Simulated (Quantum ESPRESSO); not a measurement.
# Grüneisen parameters and expansion of AlAs (F-43m), part 3 of 8

Wanted: mode Grüneisen parameters of AlAs and a free-energy fit over volumes.

Experimental results on record:
- heat capacity C_P per formula unit 45.8 J/mol/K and bulk modulus 77 GPa near room temperature (given in “High-Throughput Prediction of Finite-Temperature Properties using the Quasi-Harmonic Approximation”, 2016, arXiv:1603.06924)

Quantum ESPRESSO 7.5; DFT LDA, scalar-relativistic, plane waves, GBRV ultrasoft pseudopotentials.

So far. Step 2 (Probe on a coarse mesh): The start is under -0.95 GPa at this level and looks like an insulator or semiconductor on this mesh. Step 3 (Finding the static equilibrium): After the last step pw.x solved the final cell once more on a basis chosen for it, which moves the energy without moving the atoms.

## 4. Self-consistent run

A tight ground state at this cell gives the energy of this member; its pressure is the stress at this cutoff, which can carry an offset from the finite basis.

Contents of scf.in:

```
&control
   calculation = 'scf'
   prefix = 'x'
   outdir = './tmp'
   pseudo_dir = './pseudo'
   tprnfor = .true.
   tstress = .true.
/
&system
   ibrav = 0
   nat = 2
   ntyp = 2
   ecutwfc = 40.0
   ecutrho = 240.0
   occupations = 'fixed'
   nbnd = 6
/
&electrons
   conv_thr = 1.0d-12
   mixing_beta = 0.7
   electron_maxstep = 100
/
ATOMIC_SPECIES
 Al     26.9815  Al.upf
 As     74.9216  As.upf
CELL_PARAMETERS angstrom
     0.000000000    2.818190147    2.818190147
     2.818190147    0.000000000    2.818190147
     2.818190147    2.818190147    0.000000000
ATOMIC_POSITIONS crystal
 Al     0.000000000   0.000000000   0.000000000
 As     0.250000000   0.250000000   0.250000000
K_POINTS automatic
 8 8 8 0 0 0
```

Started as:

```sh
> OMP_NUM_THREADS=1 mpirun -n 8 pw.x -nk 8 -in scf.in > scf.out
```

The program printed:

```text
[banner, memory and clock lines left out]
Program PWSCF v.7.5

     Message from routine setup:
     using ibrav=0 with symmetry is DISCOURAGED, use correct ibrav instead

     G-vector sticks info

     bravais-lattice index     =            0
     lattice parameter (alat)  =       7.5315  a.u.
     unit-cell volume          =     302.0908 (a.u.)^3
     number of atoms/cell      =            2
     number of atomic types    =            2
     number of electrons       =         8.00
     number of Kohn-Sham states=            6
     kinetic-energy cutoff     =      40.0000  Ry
     charge density cutoff     =     240.0000  Ry
     scf convergence threshold =      1.0E-12
     mixing beta               =       0.7000
     number of iterations used =            8  plain     mixing
     Exchange-correlation= SLA  PZ   NOGX NOGC
                           (   1   1   0   0   0   0   0)

     celldm(1)=   7.531546  celldm(2)=   0.000000  celldm(3)=   0.000000
     celldm(4)=   0.000000  celldm(5)=   0.000000  celldm(6)=   0.000000

     crystal axes: (cart. coord. in units of alat)
               a(1) = (   0.000000   0.707107   0.707107 )
               a(2) = (   0.707107   0.000000   0.707107 )
               a(3) = (   0.707107   0.707107   0.000000 )

     reciprocal axes: (cart. coord. in units 2 pi/alat)
               b(1) = ( -0.707107  0.707107  0.707107 )
               b(2) = (  0.707107 -0.707107  0.707107 )
               b(3) = (  0.707107  0.707107 -0.707107 )

     PseudoPot. # 1 for Al read from file:
     ./pseudo/Al.upf
     Pseudo is Ultrasoft + core correction, Zval =  3.0
     Using radial grid of  893 points,  3 beta functions with:
                l(1) =   0
                l(2) =   1
                l(3) =   2
     Q(r) pseudized with  8 coefficients,  rinner =    0.900   0.900   0.900
                                                       0.900   0.900

     PseudoPot. # 2 for As read from file:
     ./pseudo/As.upf
     Pseudo is Ultrasoft + core correction, Zval =  5.0
     Using radial grid of  875 points,  6 beta functions with:
                l(1) =   0
                l(2) =   0
                l(3) =   1
                l(4) =   1
                l(5) =   2
                l(6) =   2
     Q(r) pseudized with  8 coefficients,  rinner =    1.300   1.300   1.300
                                                       1.300   1.300

     atomic species   valence    mass     pseudopotential
     Al                3.00    26.98150     Al( 1.00)
     As                5.00    74.92160     As( 1.00)

     24 Sym. Ops. (no inversion) found

   Cartesian axes

     site n.     atom                  positions (alat units)
         1        Al     tau(   1) = (   0.0000000   0.0000000   0.0000000  )
         2        As     tau(   2) = (   0.3535534   0.3535534   0.3535534  )

     number of k points=    29
                       cart. coord. in units 2pi/alat
        k(    1) = (   0.0000000   0.0000000   0.0000000), wk =   0.0039062
        k(    2) = (   0.0883883   0.0883883  -0.0883883), wk =   0.0312500
        k(    3) = (   0.1767767   0.1767767  -0.1767767), wk =   0.0312500
        k(    4) = (   0.2651650   0.2651650  -0.2651650), wk =   0.0312500
        k(    5) = (  -0.3535534  -0.3535534   0.3535534), wk =   0.0156250
        k(    6) = (   0.1767767   0.0000000   0.0000000), wk =   0.0234375
        k(    7) = (   0.2651650   0.0883883  -0.0883883), wk =   0.0937500
        k(    8) = (   0.3535534   0.1767767  -0.1767767), wk =   0.0937500
        k(    9) = (  -0.2651650  -0.4419417   0.4419417), wk =   0.0937500
        k(   10) = (  -0.1767767  -0.3535534   0.3535534), wk =   0.0937500
        k(   11) = (  -0.0883883  -0.2651650   0.2651650), wk =   0.0937500
        k(   12) = (   0.0000000  -0.1767767   0.1767767), wk =   0.0468750
        k(   13) = (   0.3535534   0.0000000   0.0000000), wk =   0.0234375
        k(   14) = (   0.4419417   0.0883883  -0.0883883), wk =   0.0937500
        k(   15) = (  -0.1767767  -0.5303301   0.5303301), wk =   0.0937500
        k(   16) = (  -0.0883883  -0.4419417   0.4419417), wk =   0.0937500
[...]
k(   22) = (   0.3535534   0.1767767   0.0000000), wk =   0.0937500
        k(   23) = (  -0.2651650  -0.4419417   0.6187184), wk =   0.1875000
        k(   24) = (  -0.1767767  -0.3535534   0.5303301), wk =   0.0937500
        k(   25) = (  -0.1767767  -0.5303301   0.7071068), wk =   0.0937500
        k(   26) = (  -0.0883883  -0.4419417   0.6187184), wk =   0.1875000
        k(   27) = (   0.0000000  -0.3535534   0.5303301), wk =   0.0937500
        k(   28) = (  -0.7071068   0.1767767  -0.0000000), wk =   0.0468750
        k(   29) = (  -0.7071068   0.3535534   0.0000000), wk =   0.0234375

     Dense  grid:    18907 G-vectors     FFT dimensions: (  40,  40,  40)

     Smooth grid:    10369 G-vectors     FFT dimensions: (  32,  32,  32)

     Initial potential from superposition of free atoms

     starting charge       7.9976, renormalised to       8.0000
     Starting wfcs are    8 randomized atomic wfcs

     per-process dynamical memory:    18.9 Mb

     Self-consistent Calculation

     iteration #  1     ecut=    40.00 Ry     beta= 0.70
     Davidson diagonalization with overlap
     ethr =  1.00E-02,  avg # of iterations =  3.0

     Threshold (ethr) on eigenvalues was too large:
     Diagonalizing with lowered threshold

     Davidson diagonalization with overlap
     ethr =  8.38E-04,  avg # of iterations =  1.1

     total energy              =     -46.50472459 Ry
     estimated scf accuracy    <       0.06813589 Ry

     iteration #  2     ecut=    40.00 Ry     beta= 0.70
     Davidson diagonalization with overlap
     ethr =  8.52E-04,  avg # of iterations =  2.0

     total energy              =     -46.51669617 Ry
     estimated scf accuracy    <       0.00836946 Ry

     iteration #  3     ecut=    40.00 Ry     beta= 0.70
     Davidson diagonalization with overlap
     ethr =  1.05E-04,  avg # of iterations =  2.5

     total energy              =     -46.51826931 Ry
     estimated scf accuracy    <       0.00028059 Ry

     iteration #  4     ecut=    40.00 Ry     beta= 0.70
     Davidson diagonalization with overlap
     ethr =  3.51E-06,  avg # of iterations =  5.2

     total energy              =     -46.51828331 Ry
     estimated scf accuracy    <       0.00001968 Ry

     iteration #  5     ecut=    40.00 Ry     beta= 0.70
     Davidson diagonalization with overlap
     ethr =  2.46E-07,  avg # of iterations =  3.3

     total energy              =     -46.51829126 Ry
     estimated scf accuracy    <       0.00000073 Ry

     iteration #  6     ecut=    40.00 Ry     beta= 0.70
     Davidson diagonalization with overlap
     ethr =  9.09E-09,  avg # of iterations =  5.3

     total energy              =     -46.51829272 Ry
     estimated scf accuracy    <       0.00000004 Ry

     iteration #  7     ecut=    40.00 Ry     beta= 0.70
     Davidson diagonalization with overlap
     ethr =  5.17E-10,  avg # of iterations =  4.0

     total energy              =     -46.51829275 Ry
     estimated scf accuracy    <          1.9E-09 Ry

     iteration #  8     ecut=    40.00 Ry     beta= 0.70
     Davidson diagonalization with overlap
     ethr =  2.41E-11,  avg # of iterations =  4.0

     total energy              =     -46.51829275 Ry
     estimated scf accuracy    <          4.4E-11 Ry

     iteration #  9     ecut=    40.00 Ry     beta= 0.70
     Davidson diagonalization with overlap
     ethr =  5.49E-13,  avg # of iterations =  5.5

     total energy              =     -46.51829275 Ry
     estimated scf accuracy    <          4.8E-12 Ry

     iteration # 10     ecut=    40.00 Ry     beta= 0.70
     Davidson diagonalization with overlap
     ethr =  1.00E-13,  avg # of iterations =  3.2

     End of self-consistent calculation

          k = 0.0000 0.0000 0.0000 (  1243 PWs)   bands (ev):

    -7.2599   4.7517   4.7517   4.7517   6.6795   9.0051

          k = 0.0884 0.0884-0.0884 (  1297 PWs)   bands (ev):

    -7.1048   3.2807   4.5859   4.5859   7.4514   9.2924

          k = 0.1768 0.1768-0.1768 (  1305 PWs)   bands (ev):

    -6.6739   1.2916   4.2607   4.2607   7.2686   9.6359

          k = 0.2652 0.2652-0.2652 (  1293 PWs)   bands (ev):

    -6.1148  -0.2809   4.0025   4.0025   6.9185   9.5143

          k =-0.3536-0.3536 0.3536 (  1308 PWs)   bands (ev):

    -5.8149  -0.9281   3.9088   3.9088   6.7871   9.3942

          k = 0.1768 0.0000 0.0000 (  1299 PWs)   bands (ev):

    -7.0527   3.3287   4.2379   4.2379   8.1379   8.3316

          k = 0.2652 0.0884-0.0884 (  1308 PWs)   bands (ev):

    -6.7114   1.8089   3.8438   3.8785   8.0239   8.8323

          k = 0.3536 0.1768-0.1768 (  1292 PWs)   bands (ev):

    -6.1807   0.2124   3.3914   3.6181   7.7314   9.2499

          k =-0.2652-0.4419 0.4419 (  1292 PWs)   bands (ev):

    -5.7536  -0.7378   3.0045   3.6307   7.5916   9.1616

          k =-0.1768-0.3536 0.3536 (  1285 PWs)   bands (ev):

    -5.8579  -0.5220   2.8608   3.8693   7.6981   9.3071

          k =-0.0884-0.2652 0.2652 (  1299 PWs)   bands (ev):

    -6.3703   0.7038   3.0370   4.2507   8.0028   9.7655

          k = 0.0000-0.1768 0.1768 (  1303 PWs)   bands (ev):

    -6.8563   2.2453   3.6617   4.5840   8.1217   9.1464

          k = 0.3536 0.0000 0.0000 (  1299 PWs)   bands (ev):

    -6.4719   1.4769   3.3749   3.3749   7.2394   8.4428

          k = 0.4419 0.0884-0.0884 (  1291 PWs)   bands (ev):

    -6.0242   0.4461   2.7365   3.0989   7.1712   8.4388

          k =-0.1768-0.5303 0.5303 (  1287 PWs)   bands (ev):

    -5.5818  -0.3831   1.9482   3.0983   7.2125   9.8641

          k =-0.0884-0.4419 0.4419 (  1287 PWs)   bands (ev):

    -5.5176  -0.4630   1.5220   3.3704   7.5111  10.5799

          k = 0.0000-0.3536 0.3536 (  1304 PWs)   bands (ev):

[...]
k = 0.5303-0.0000 0.0000 (  1282 PWs)   bands (ev):

[...]
k =-0.0884-0.6187 0.6187 (  1291 PWs)   bands (ev):

[...]
k = 0.0000-0.5303 0.5303 (  1288 PWs)   bands (ev):

[...]
k =-0.7071 0.0000 0.0000 (  1298 PWs)   bands (ev):

[...]
k = 0.3536 0.1768 0.0000 (  1297 PWs)   bands (ev):

[...]
k =-0.2652-0.4419 0.6187 (  1290 PWs)   bands (ev):

[...]
k =-0.1768-0.3536 0.5303 (  1286 PWs)   bands (ev):

[...]
k =-0.1768-0.5303 0.7071 (  1289 PWs)   bands (ev):

    -5.6140  -0.1433   2.1280   2.6572   7.4694   8.3842

          k =-0.0884-0.4419 0.6187 (  1286 PWs)   bands (ev):

    -5.3334  -0.4372   1.4591   2.4878   7.8830   9.8063

          k = 0.0000-0.3536 0.5303 (  1286 PWs)   bands (ev):

    -5.4330  -0.3164   1.3103   2.8127   8.3485   9.9734

          k =-0.7071 0.1768-0.0000 (  1290 PWs)   bands (ev):

    -5.2406  -0.6136   1.9878   2.1413   7.1537   8.0655

          k =-0.7071 0.3536 0.0000 (  1256 PWs)   bands (ev):

    -5.2234  -0.4132   1.4874   1.8438   9.0166  10.3942

     highest occupied, lowest unoccupied level (ev):     4.7517    6.0620

!    total energy              =     -46.51829275 Ry
     estimated scf accuracy    <          4.4E-14 Ry

     The total energy is the sum of the following terms:
     one-electron contribution =       4.14024099 Ry
     hartree contribution      =       1.62390912 Ry
     xc contribution           =     -35.38827744 Ry
     ewald contribution        =     -16.89416542 Ry

     convergence has been achieved in  10 iterations

     Forces acting on atoms (cartesian axes, Ry/au):

     atom    1 type  1   force =    -0.00000000   -0.00000000   -0.00000000
     atom    2 type  2   force =     0.00000000    0.00000000    0.00000000

     Total force =     0.000000     Total SCF correction =     0.000000

     Computing stress (Cartesian axis) and pressure

          total   stress  (Ry/bohr**3)                   (kbar)     P=       -0.18
  -0.00000125   0.00000000   0.00000000           -0.18        0.00        0.00
   0.00000000  -0.00000125   0.00000000            0.00       -0.18        0.00
   0.00000000   0.00000000  -0.00000125            0.00        0.00       -0.18

     XML data file, charge density, pseudopotentials, collected wavefunctions
```

Wall time 1.9 s (8 MPI ranks of Arm Neoverse V1, shared host); 14 s of CPU time.

Numbers from this step:

```
pressure          : -0.018 GPa
gap on the k-mesh : 1.310 eV
```

On a basis chosen for the relaxed cell the pressure is -0.018 GPa, small enough for phonons.

(Continued in part 4 of 8.)

[Logs are printed without paths, hosts, clocks, repeated set-up lines and the standing remarks that a program may print on its own settings, such as how far it seeks lower states.]

[Hosts, paths, dates, database ids (printed as entryN), source tags and the programs' standing remarks are cut or masked in the printed files.]

[A step with changed settings may run another functional than the one named; its input shows which.]

[Of the runs on displaced cells, only some may be shown.]
